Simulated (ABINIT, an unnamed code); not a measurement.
Two runs on SiC (F-43m).

```xyz
2
Lattice="0.0000 2.1790 2.1790 2.1790 0.0000 2.1790 2.1790 2.1790 0.0000" Properties=species:S:1:pos:R:3 pbc="T T T"
Si    0.0000    0.0000    0.0000
C     1.0895    1.0895    1.0895
```

The cell and positions come from the Crystallography Open Database and are kept as given unless a step says otherwise.

The first (ABINIT, G0W0 on PBE, norm-conserving files, 6×6×6 mesh, 29 bands, screening to 141.5 eV, Godby-Needs plasmon pole) moved the gap on the mesh from 1.36 eV to 1.90 eV.

Question: What gap does the second give (ABINIT, G0W0 on PBE, norm-conserving files, 6×6×6 mesh, 65 bands, screening to 217.7 eV, Godby-Needs plasmon pole)?

2.04 eV, that is +0.14 eV from the first. More bands and a higher cutoff deepen the correlation part, unequally for the two edges.

In the G0W0 run levels were corrected at 2 k points alone, so a gap called «on the mesh» is the least over those, and an edge elsewhere would be missed.

Wall times in the study that this comes from, which may hold more runs than are used here (ABINIT, PBE, SiC, 2 atoms, cutoff 37 Ha), all on 1 thread of Arm Neoverse V1, shared host:

| run | k-mesh | bands | screening cutoff | frequencies | wall time |
| --- | --- | --- | --- | --- | --- |
| SCF | 8×8×8 | – | – | – | 10 s |
| states at fixed density | 6×6×6 | 71 | – | – | 28 s |
| screening | 6×6×6 | 29 | 5.2 Ha | plasmon pole | 24 s |
| G0W0 self-energy | 6×6×6 | 29 | 5.2 Ha | plasmon pole | 4.5 s |
| screening | 6×6×6 | 65 | 8 Ha | plasmon pole | 80 s |
| G0W0 self-energy | 6×6×6 | 65 | 8 Ha | plasmon pole | 24 s |

Each time is that of one step. Some steps read the files of earlier runs, which need not all be listed here.

[Paths, hosts, dates, memory and timing lines, banners, echoed tables and standing remarks are left out of the program output.]

[Logs are printed without paths, hosts, clocks, repeated set-up lines and the standing remarks that a program may print on its own settings, such as how far it seeks lower states.]

[Runs of the session that timed out or met a known fault of the program may be left out.]

[Hosts, paths, dates, database ids (printed as entryN), source tags and the programs' standing remarks are cut or masked in the printed files.]

[G0W0 gaps are taken among the corrected bands and points alone; a level outside them can change the order at an edge.]

[Where the unnamed code stands beside ABINIT at settings called matched, ABINIT's density can come from a denser mesh and the files from another edition; pairs whose starting gaps differed by over 0.03 eV were left out, so agreement reads better than it is.]
